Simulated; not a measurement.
# FeCo in Cmmm, not its usual structure: parallel and opposed starts

Wanted: the moments of FeCo in Cmmm, not its usual structure and the energy of each order that was tried.

Method: PBEsol; plane-wave spin-polarised DFT, collinear, default PAW files, self-consistent single point.

In doubt: warnings of the run leave room for a lower electronic state (steps 4, 5), so energies may not be the lowest and differences between runs may mislead.

## Step 1: The starting structure

It takes space group Cmmm (No. 65, orthorhombic). The conventional cell has a = 2.833 Å, b = 4.014 Å, c = 3.995 Å, α = 90.00°, β = 90.00°, γ = 90.00°. Nearest to Fe lie 4 Co at 2.45 Å and 4 Fe at 2.46 Å. Nearest to Co lie 4 Fe at 2.45 Å and 4 Co at 2.46 Å. Farther neighbours are not listed.

## Step 2: Start 1: ferro ++

The first start has every moment pointing the same way.

The input, input.yaml:

```yaml
crystal:
  lattice:
    - [1.41672541, -2.00724855, 0.0]
    - [1.41672541, 2.00724855, 0.0]
    - [0.0, 0.0, 3.99452023]
  atoms:
    - { symbol: Fe, position: [0.5, 0.5, 0.5], spin: 2.8 }
    - { symbol: Co, position: [0.0, 0.0, 0.0], spin: 2.0 }
magnetization:
  spin_polarized: true
kpoints:
  mp_grid: { grid: [14, 14, 8] }
hamiltonian:
  xc: pbesol
scf:
  occupations: { method: fermi_dirac, width: 0.1 }
checkpoint:
  write: ground.run
  compress: false
  write_wavefunctions: false
  write_every: 100000
```

On the command line:

```console
dft run input.yaml --threads 4 --pin off --max-ram 8192MiB --backend cpu --events-out ev --progress --plain --runs-dir out
```

Numbers of over 12 decimals in the logs are rounded to 6 here.

What it wrote:

```text
Engine: dft, x86_64-unknown-linux-gnu
Pseudopotentials: kind: paw
Pseudopotential: Fe, paw, valence charge 16, recommended cutoff 420 eV (normal), Fe.paw
Pseudopotential: Co, paw, valence charge 17, recommended cutoff 420 eV (normal), Co.paw
Functional definition: PBEsol
  exchange = pbesol_x
  correlation = pbesol_c
Crystal: 2 atoms, lattice volume = 22.719 Å³
Basis set: ecut = 420 eV, 439 PW (Γ)
Bands: 23, of which v1, the nominal top of the filled ones, is band 17 counted from 1 (16 counted from 0)
Symmetry: 8 space group operations
Space group: Cmmm (ITA 65), of the structure as read, at distance tolerance 2.8e-5 Å
Magnetic group: BNS 65.481 (UNI 579), of the structure as read, at distance tolerance 2.8e-5 Å
k-points: 285 of 1568
Non-local potential: Fe, projectors of the file, l = 0: 3, l = 1: 2, l = 2: 3, l = 3: 1
Non-local potential: Co, projectors of the file, l = 0: 3, l = 1: 2, l = 2: 3, l = 3: 1
PAW form: soft (Blöchl's): semilocal exchange-correlation on the pseudo side does not see the compensation charge
PAW frozen core: Fe, regenerated for the run's functional, and the local potential with it (the file was generated under x = pbe(κ = 0.804, μ = 0.219515), c = pbe(β = 0.066725))
PAW frozen core: Co, regenerated for the run's functional, and the local potential with it (the file was generated under x = pbe(κ = 0.804, μ = 0.219515), c = pbe(β = 0.066725))
PAW one-centre angular grid: Fe, 590 points (default); XC on 64 Gauss nodes
PAW one-centre angular grid: Co, 590 points (default); XC on 64 Gauss nodes
Initial density: superposition of atomic densities (chi_scale 0.1, normalization cell)
Starting moments: Σ|m| = 4.8 μB on 2 of 2 sites
Initial wavefunctions: pseudopotential atomic-orbital guess
Functional: x = pbesol(κ = 0.804, μ = 0.123457), c = pbesol(β = 0.046)
SCF iter   1: F=—  HF=-9541.731085 eV  |F-HF|=—  |Δ(HF+E_count)|=         —  Δρ=9.90e-2 (↑5.40e-2 ↓9.90e-2)  dr2=2.80e0  dr2_m=2.74e-1  M=4.429 μB ∫|m|=4.504 μB  β_m=0.30  ethr=3.10e-3  ⟨swp⟩=4.5  Hψ=47350  notcnv=0
Mixer restart at iter 1: flushing history
preconditioner: auto → none  [metal: Δε(μ)=0.002 eV  Ē_g=8.720 eV  σ=0.100 eV  W_gap=0.00  n_scr=6 (ndim 8)  ℏωp=32.1 eV  f_vac=0.000  D(μ)=1.91/eV (n_scr^D=22)  sad-step TF]
SCF iter   2: F=—  HF=-9540.809839 eV  |F-HF|=—  |Δ(HF+E_count)|=   9.21e-1  Δρ=4.84e-2 (↑1.43e-2 ↓4.84e-2)  dr2=2.86e-1  dr2_m=1.72e-1  M=4.519 μB ∫|m|=4.632 μB  β_m=0.38  ethr=3.10e-3  ⟨swp⟩=2.5  Hψ=27044  notcnv=0  defer=71
SCF iter   3: F=—  HF=-9541.254672 eV  |F-HF|=—  |Δ(HF+E_count)|=   4.45e-1  Δρ=1.98e-2 (↑1.98e-2 ↓1.66e-2)  dr2=1.26e-2  dr2_m=5.94e-2  M=4.489 μB ∫|m|=4.648 μB  β_m=0.56  ethr=8.67e-4  ⟨swp⟩=2.1  Hψ=18470  notcnv=0  defer=71
SCF iter   4: F=—  HF=-9541.720735 eV  |F-HF|=—  |Δ(HF+E_count)|=   4.66e-1  Δρ=3.23e-2 (↑1.52e-2 ↓3.23e-2)  dr2=3.92e-1  dr2_m=2.01e-2  M=4.359 μB ∫|m|=4.558 μB  β_m=0.56  ethr=3.81e-5  ⟨swp⟩=2.5  Hψ=27824  notcnv=0  defer=71
SCF iter   5: F=—  HF=-9541.758234 eV  |F-HF|=—  |Δ(HF+E_count)|=   3.75e-2  Δρ=1.21e-2 (↑1.21e-2 ↓8.66e-3)  dr2=4.84e-2  dr2_m=5.68e-3  M=4.390 μB ∫|m|=4.601 μB  β_m=0.72  ethr=3.81e-5  ⟨swp⟩=2.1  Hψ=29836  notcnv=0  defer=92
SCF iter   6: F=—  HF=-9541.813430 eV  |F-HF|=—  |Δ(HF+E_count)|=   5.52e-2  Δρ=2.78e-3 (↑2.78e-3 ↓1.56e-3)  dr2=1.41e-3  dr2_m=7.02e-4  M=4.349 μB ∫|m|=4.576 μB  β_m=0.71  ethr=3.81e-5  ⟨swp⟩=2.0  Hψ=27161  notcnv=0  defer=93
SCF iter   7: F=—  HF=-9541.817291 eV  |F-HF|=—  |Δ(HF+E_count)|=   3.86e-3  Δρ=1.13e-3 (↑6.46e-4 ↓1.13e-3)  dr2=4.09e-4  dr2_m=1.77e-5  M=4.337 μB ∫|m|=4.570 μB  β_m=0.81  ethr=4.28e-6  ⟨swp⟩=2.0  Hψ=21658  notcnv=0  defer=93
SCF iter   8: F=—  HF=-9541.817303 eV  |F-HF|=—  |Δ(HF+E_count)|=   1.26e-5  Δρ=2.27e-4 (↑2.27e-4 ↓1.20e-4)  dr2=1.11e-5  dr2_m=1.76e-6  M=4.336 μB ∫|m|=4.571 μB  β_m=0.82  ethr=1.24e-6  ⟨swp⟩=1.9  Hψ=16488  notcnv=0  defer=93
SCF iter   9: F=—  HF=-9541.817306 eV  |F-HF|=—  |Δ(HF+E_count)|=   2.94e-6  Δρ=9.35e-5 (↑3.09e-5 ↓9.35e-5)  dr2=2.43e-6  dr2_m=6.00e-7  M=4.336 μB ∫|m|=4.571 μB  β_m=0.89  ethr=3.35e-8  ⟨swp⟩=2.0  Hψ=22566  notcnv=0  defer=93
SCF iter  10: F=—  HF=-9541.817307 eV  |F-HF|=—  |Δ(HF+E_count)|=   9.36e-7  Δρ=5.88e-5 (↑2.41e-5 ↓5.88e-5)  dr2=1.06e-6  dr2_m=1.09e-7  M=4.335 μB ∫|m|=4.571 μB  β_m=0.70  ethr=7.37e-9  ⟨swp⟩=1.0  Hψ=13125  notcnv=0  defer=93
SCF iter  11: F=—  HF=-9541.817307 eV  |F-HF|=—  |Δ(HF+E_count)|=   4.48e-8  Δρ=4.76e-6 (↑3.85e-6 ↓4.76e-6)  dr2=1.13e-8  dr2_m=4.25e-10  M=4.335 μB ∫|m|=4.571 μB  β_m=0.71  ethr=3.20e-9  ⟨swp⟩=2.1  Hψ=16893  notcnv=0  defer=93
SCF iter  12: F=-9541.817307 eV  HF=-9541.817307 eV  |F-HF|=3.58e-10  |Δ(HF+E_count)|=   3.89e-9  Δρ=1.39e-6 (↑3.18e-7 ↓1.39e-6)  dr2=4.40e-10  dr2_m=1.40e-10  M=4.335 μB ∫|m|=4.571 μB  ethr=3.42e-11  ⟨swp⟩=1.0  Hψ=33283  notcnv=0
SCF 1 converged in 12 iterations: F = -9541.817307 eV  dr2 = 4.40e-10
  greatest PAW one-centre occupation: 1.002 electrons in one spin orbital (limit 2), on the Fe atom at site 0 (counted from 0), in its partial waves of l = 1
SCF converged after 12 iterations
Magnetization: 4.3354 μB (18.6677 up, 14.3323 down)
Absolute magnetization: 4.5711 μB (∫|ρ↑−ρ↓|, with the PAW one-centre terms)
Spin contamination: 0.0695 ħ² per cell (⟨S²⟩ above its minimum at these occupations)
Per-site moments (μB) at R_I (Å): [(2.591403, 1.010091), (1.831193, 1.010091)]
Free energy (F): -9541.817307 eV
Harris-Foulkes:  -9541.817307 eV  (|F-HF|=3.58e-10)
Internal energy: -9541.756205 eV  (E = F + TS)
E sigma→0 (E₀):  -9541.786756 eV
Entropy (-TS):   -0.061102 eV (-30.551 meV/atom)
Fermi energy:    18.262347 eV
--- Per-component energies (eV) ---
  E_band       = -473.674180
  E_kinetic    = 802.114277
  E_local      = -4966.435393  (includes V_loc(G=0)·N_el)
  E_nonlocal   = 676.748110
  E_hartree    = 2076.699653
  E_xc         = -274.170188
  E_vxc        = -355.003311  (∫ρ·V_xc dr)
  E_paw        = -2817.845650  (= ΣΔE_a)
  E_vpaw       = -784.497816  (= ΣTr[D̂ρ^β])
  E_aug_tail   = 0.001056  (compensation charges beyond the density's cutoff)
  E_ewald      = -5039.235690
  E_core_change = 0.367621  (= ΣΔE_core)
  E_smearing   = -0.061102  (= −TS)
  E_closure    = -0.000000  (closes the sum)
  Σ components = -9541.817307   (vs F -9541.817307, Δ=0.00e0)
```

Wall time 6.8 s (4 threads of Intel Xeon Platinum 8375C at 2.90GHz (Ice Lake), shared host); peak memory 0.59 GiB.

Reading the cycles: dr2 is the Hartree energy of the density residual (eV), the measure of convergence; HF is the Harris–Foulkes estimate of the energy, which meets the free energy F at convergence.

Site moment by atom:

| atom | site moment (μB) |
| --- | --- |
| Fe1 | 2.59 |
| Co2 | 1.83 |

The run ends ferromagnetic, with moments up to 2.59 μB.

## Step 3: Order 2, typed as antiferro q=(1/2,1/2,1/2) +−+−

Wavevectors q are in fractions of the reciprocal vectors of the first cell as typed.

Opposed moments come next.

This order needs a doubled cell of 4 atoms.

input.yaml, the sections that differ from step 2:

```yaml
crystal:
  lattice:
    - [2.83345082, -4.0144971, 0.0]
    - [2.83345082, 0.0, 0.0]
    - [1.41672541, -2.00724855, 3.99452023]
  atoms:
    - { symbol: Fe, position: [0.75, 0.5, 0.5], spin: 2.8 }
    - { symbol: Fe, position: [0.25, 0.5, 0.5], spin: -2.8 }
    - { symbol: Co, position: [0.0, 0.0, 0.0], spin: 2.0 }
    - { symbol: Co, position: [0.5, 0.0, 0.0], spin: -2.0 }
kpoints:
  mp_grid: { grid: [14, 14, 14] }
# magnetization, hamiltonian, scf, checkpoint: as in step 2
```

What it wrote:

```text
Engine: dft, x86_64-unknown-linux-gnu
Pseudopotentials: kind: paw
Pseudopotential: Fe, paw, valence charge 16, recommended cutoff 420 eV (normal), Fe.paw
Pseudopotential: Co, paw, valence charge 17, recommended cutoff 420 eV (normal), Co.paw
Functional definition: PBEsol
  exchange = pbesol_x
  correlation = pbesol_c
Crystal: 4 atoms, lattice volume = 45.437 Å³
Basis set: ecut = 420 eV, 883 PW (Γ)
Bands: 46, of which v1, the nominal top of the filled ones, is band 33 counted from 1 (32 counted from 0)
Symmetry: 4 space group operations
Space group: Imm2 (ITA 44), of the structure as read, at distance tolerance 3.6e-5 Å
Magnetic group: BNS 44.233 (UNI 331), of the structure as read, at distance tolerance 3.6e-5 Å
k-points: 428 of 2744 (time reversal used)
Non-local potential: Fe, projectors of the file, l = 0: 3, l = 1: 2, l = 2: 3, l = 3: 1
Non-local potential: Co, projectors of the file, l = 0: 3, l = 1: 2, l = 2: 3, l = 3: 1
PAW form: soft (Blöchl's): semilocal exchange-correlation on the pseudo side does not see the compensation charge
PAW frozen core: Fe, regenerated for the run's functional, and the local potential with it (the file was generated under x = pbe(κ = 0.804, μ = 0.219515), c = pbe(β = 0.066725))
PAW frozen core: Co, regenerated for the run's functional, and the local potential with it (the file was generated under x = pbe(κ = 0.804, μ = 0.219515), c = pbe(β = 0.066725))
PAW one-centre angular grid: Fe, 590 points (default); XC on 64 Gauss nodes
PAW one-centre angular grid: Co, 590 points (default); XC on 64 Gauss nodes
Initial density: superposition of atomic densities (chi_scale 0.1, normalization cell)
Starting moments: Σ|m| = 9.6 μB on 4 of 4 sites
Starting magnetic order: antiferromagnet; a translation exchanges its spin sublattices: spin-degenerate at every k-point
Initial wavefunctions: pseudopotential atomic-orbital guess
Functional: x = pbesol(κ = 0.804, μ = 0.123457), c = pbesol(β = 0.046)
SCF iter   1: F=—  HF=-19082.819590 eV  |F-HF|=—  |Δ(HF+E_count)|=         —  Δρ=9.72e-2 (↑9.72e-2 ↓9.72e-2)  dr2=5.98e0  dr2_m=1.71e0  M=0.000 μB ∫|m|=7.090 μB  β_m=0.30  ethr=3.10e-3  ⟨swp⟩=5.1  Hψ=64170  notcnv=0  defer=497
Mixer restart at iter 1: flushing history
preconditioner: auto → Kerker (q_TF=auto, 2.903 Å⁻¹)  [metal: Δε(μ)=0.002 eV  Ē_g=8.397 eV  σ=0.100 eV  W_gap=0.00  n_scr=18 (ndim 8)  ℏωp=32.1 eV  f_vac=0.000  D(μ)=7.84/eV (n_scr^D=142)]
spin=Collinear: Kerker preconditioning applied to the charge; magnetization (m = ρ↑ − ρ↓) channel mixes plain (no charge-response kernel on spin).
SCF iter   2: F=—  HF=-19080.561737 eV  |F-HF|=—  |Δ(HF+E_count)|=    2.26e0  Δρ=4.72e-2 (↑4.72e-2 ↓4.72e-2)  dr2=6.50e-1  dr2_m=7.40e-1  M=0.000 μB ∫|m|=7.416 μB  β_m=0.39  ethr=3.10e-3  ⟨swp⟩=2.4  Hψ=33752  notcnv=0  defer=899
SCF iter   3: F=—  HF=-19081.459896 eV  |F-HF|=—  |Δ(HF+E_count)|=   8.98e-1  Δρ=3.59e-2 (↑3.59e-2 ↓3.59e-2)  dr2=5.98e-2  dr2_m=5.16e-1  M=0.000 μB ∫|m|=7.240 μB  β_m=0.70  ethr=9.85e-4  ⟨swp⟩=2.0  Hψ=22968  notcnv=0  defer=899
SCF iter   4: F=—  HF=-19082.458019 eV  |F-HF|=—  |Δ(HF+E_count)|=   9.98e-1  Δρ=2.55e-2 (↑2.55e-2 ↓2.55e-2)  dr2=2.53e-1  dr2_m=2.03e-1  M=0.000 μB ∫|m|=6.682 μB  β_m=0.85  ethr=9.06e-5  ⟨swp⟩=2.5  Hψ=39418  notcnv=0  defer=900
SCF iter   5: F=—  HF=-19082.486245 eV  |F-HF|=—  |Δ(HF+E_count)|=   2.82e-2  Δρ=2.43e-2 (↑2.43e-2 ↓2.43e-2)  dr2=5.55e-1  dr2_m=3.26e-2  M=0.000 μB ∫|m|=6.203 μB  β_m=0.73  ethr=9.06e-5  ⟨swp⟩=2.6  Hψ=41776  notcnv=0  defer=966
SCF iter   6: F=—  HF=-19082.440503 eV  |F-HF|=—  |Δ(HF+E_count)|=   4.57e-2  Δρ=1.20e-2 (↑1.20e-2 ↓1.20e-2)  dr2=1.34e-1  dr2_m=6.51e-3  M=0.000 μB ∫|m|=5.967 μB  β_m=0.87  ethr=9.06e-5  ⟨swp⟩=2.2  Hψ=38332  notcnv=0  defer=969
SCF iter   7: F=—  HF=-19082.472133 eV  |F-HF|=—  |Δ(HF+E_count)|=   3.16e-2  Δρ=4.04e-3 (↑4.04e-3 ↓4.04e-3)  dr2=2.23e-2  dr2_m=1.23e-3  M=0.000 μB ∫|m|=6.053 μB  β_m=0.80  ethr=9.06e-5  ⟨swp⟩=2.0  Hψ=40990  notcnv=0  defer=977
SCF iter   8: F=—  HF=-19082.472156 eV  |F-HF|=—  |Δ(HF+E_count)|=   2.26e-5  Δρ=6.44e-4 (↑6.44e-4 ↓6.44e-4)  dr2=3.81e-4  dr2_m=7.13e-5  M=0.000 μB ∫|m|=6.103 μB  β_m=0.88  ethr=3.39e-5  ⟨swp⟩=2.1  Hψ=22609  notcnv=0  defer=977
SCF iter   9: F=—  HF=-19082.472321 eV  |F-HF|=—  |Δ(HF+E_count)|=   1.65e-4  Δρ=6.64e-4 (↑6.64e-4 ↓6.64e-4)  dr2=3.59e-4  dr2_m=8.18e-5  M=0.000 μB ∫|m|=6.104 μB  β_m=0.94  ethr=5.78e-7  ⟨swp⟩=2.0  Hψ=26481  notcnv=0  defer=977
[...]
SCF 1 converged in 15 iterations: F = -19082.472379 eV  dr2 = 1.83e-8
[...]
Starting moments: Σ|m| = 9.6 μB on 4 of 4 sites; this step starts from the density that it was given
[...]
the translation (0.5, 0, 0) carries every atom to within crystal.symmetry.tolerance of an atom of its element with the starting moment reversed, but both spin channels are solved: the run starts from a saved state that isn't shown to keep it, or this solve from the single point that its walk made first
[...]
spin=Collinear: Kerker preconditioning applied to the charge; magnetization (m = ρ↑ − ρ↓) channel mixes plain (no charge-response kernel on spin).
[...]
SCF 2 converged in 8 iterations: F = -19082.645948 eV  dr2 = 2.93e-8
[...]
the translation (0.5, 0, 0) carries every atom to within crystal.symmetry.tolerance of an atom of its element with the starting moment reversed, but both spin channels are solved: the run starts from a saved state that isn't shown to keep it, or this solve from the single point that its walk made first
[...]
spin=Collinear: Kerker preconditioning applied to the charge; magnetization (m = ρ↑ − ρ↓) channel mixes plain (no charge-response kernel on spin).
[...]
```

It took 5 min on 4 threads; peak memory 5.6 GiB.

The run was cut off at its time limit.

## Step 4: Order 3, typed as antiferro q=(1/2,1/2,0) +−+−

A self-consistent run from these starting moments shows which magnetic state they lead to.

This order needs a doubled cell of 4 atoms.

input.yaml, the sections that differ from step 3:

```yaml
crystal:
  lattice:
    - [2.83345082, -4.0144971, 0.0]
    - [2.83345082, 0.0, 0.0]
    - [0.0, 0.0, 3.99452023]
  atoms:
    - { symbol: Fe, position: [0.0, 0.5, 0.5], spin: 2.8 }
    - { symbol: Fe, position: [0.5, 0.5, 0.5], spin: -2.8 }
    - { symbol: Co, position: [0.0, 0.0, 0.0], spin: 2.0 }
    - { symbol: Co, position: [0.5, 0.0, 0.0], spin: -2.0 }
kpoints:
  mp_grid: { grid: [7, 14, 8] }
# magnetization, hamiltonian, scf, checkpoint: as in step 3
```

What it wrote:

```text
[...]
Crystal: 4 atoms, lattice volume = 45.437 Å³
Basis set: ecut = 420 eV, 889 PW (Γ)
Bands: 46, of which v1, the nominal top of the filled ones, is band 33 counted from 1 (32 counted from 0)
Symmetry: 8 space group operations
[...]
k-points: 160 of 784
[...]
Starting moments: Σ|m| = 9.6 μB on 4 of 4 sites
[...]
Absolute magnetization: 7.3065 μB (∫|ρ↑−ρ↓|, with the PAW one-centre terms)
[...]
Per-site moments (μB) at R_I (Å): [(2.266973, 1.010091), (-2.266973, 1.010091), (1.278314, 1.010091), (-1.278314, 1.010091)]
Free energy (F): -19082.689657 eV
[...]
Internal energy: -19082.477500 eV  (E = F + TS)
E sigma→0 (E₀):  -19082.583578 eV
Entropy (-TS):   -0.212158 eV (-53.039 meV/atom)
Fermi energy:    18.187043 eV
[...]
[key lines of the parts left out:]
SCF converged after 13 iterations
Magnetization: 0.0000 μB (33.0000 up, 33.0000 down)
```

Wall time 8.6 s (4 threads); peak memory 0.87 GiB.

Site moment by atom:

| atom | site moment (μB) |
| --- | --- |
| Fe1 | 2.27 |
| Fe2 | -2.27 |
| Co3 | 1.28 |
| Co4 | -1.28 |

The run ends antiferromagnetic, with moments up to 2.27 μB, 236 meV an atom above the first run in free energy.

## Step 5: Run 4 (antiferro q=(1/2,1/2,0) +−−+)

The density is converged from the given moments; the state reached depends on that start.

The cell is doubled to 4 atoms to hold this order.

input.yaml, the sections that differ from step 4:

```yaml
crystal:
  lattice:
    - [2.83345082, -4.0144971, 0.0]
    - [2.83345082, 0.0, 0.0]
    - [0.0, 0.0, 3.99452023]
  atoms:
    - { symbol: Fe, position: [0.0, 0.5, 0.5], spin: 2.8 }
    - { symbol: Fe, position: [0.5, 0.5, 0.5], spin: -2.8 }
    - { symbol: Co, position: [0.0, 0.0, 0.0], spin: -2.0 }
    - { symbol: Co, position: [0.5, 0.0, 0.0], spin: 2.0 }
# magnetization, kpoints, hamiltonian, scf, checkpoint: as in step 4
```

What it wrote:

```text
[...]
Crystal: 4 atoms, lattice volume = 45.437 Å³
Basis set: ecut = 420 eV, 889 PW (Γ)
Bands: 46, of which v1, the nominal top of the filled ones, is band 33 counted from 1 (32 counted from 0)
Symmetry: 8 space group operations
[...]
k-points: 160 of 784
[...]
Starting moments: Σ|m| = 9.6 μB on 4 of 4 sites
[...]
Absolute magnetization: 9.1420 μB (∫|ρ↑−ρ↓|, with the PAW one-centre terms)
[...]
Per-site moments (μB) at R_I (Å): [(-2.591395, 1.010091), (-2.591403, 1.010091), (-1.831202, 1.010091), (-1.831200, 1.010091)]
Free energy (F): -19083.634612 eV
[...]
Internal energy: -19083.512409 eV  (E = F + TS)
E sigma→0 (E₀):  -19083.573510 eV
Entropy (-TS):   -0.122203 eV (-30.551 meV/atom)
Fermi energy:    18.262360 eV
[...]
[key lines of the parts left out:]
SCF converged after 14 iterations
Magnetization: -8.6708 μB (28.6646 up, 37.3354 down)
```

It took 23 s on 4 threads; peak memory 0.89 GiB; 84 s of CPU time.

The run ends ferromagnetic, with moments up to 2.59 μB; some typed moments turned over.

[end of part 1 of 2]

[Logs and program files are shortened in this print: banners, set-up blocks, solver, clock and traceback lines can be left out without a mark of their own.]

[Logs are printed without paths, hosts, clocks, repeated set-up lines and the standing remarks that a program may print on its own settings, such as how far it seeks lower states.]

[Hosts, paths, dates, database ids (printed as entryN), source tags and the programs' standing remarks are cut or masked in the printed files.]

[Where a cell is said to come from a database of computed structures, the database is the Materials Project.]
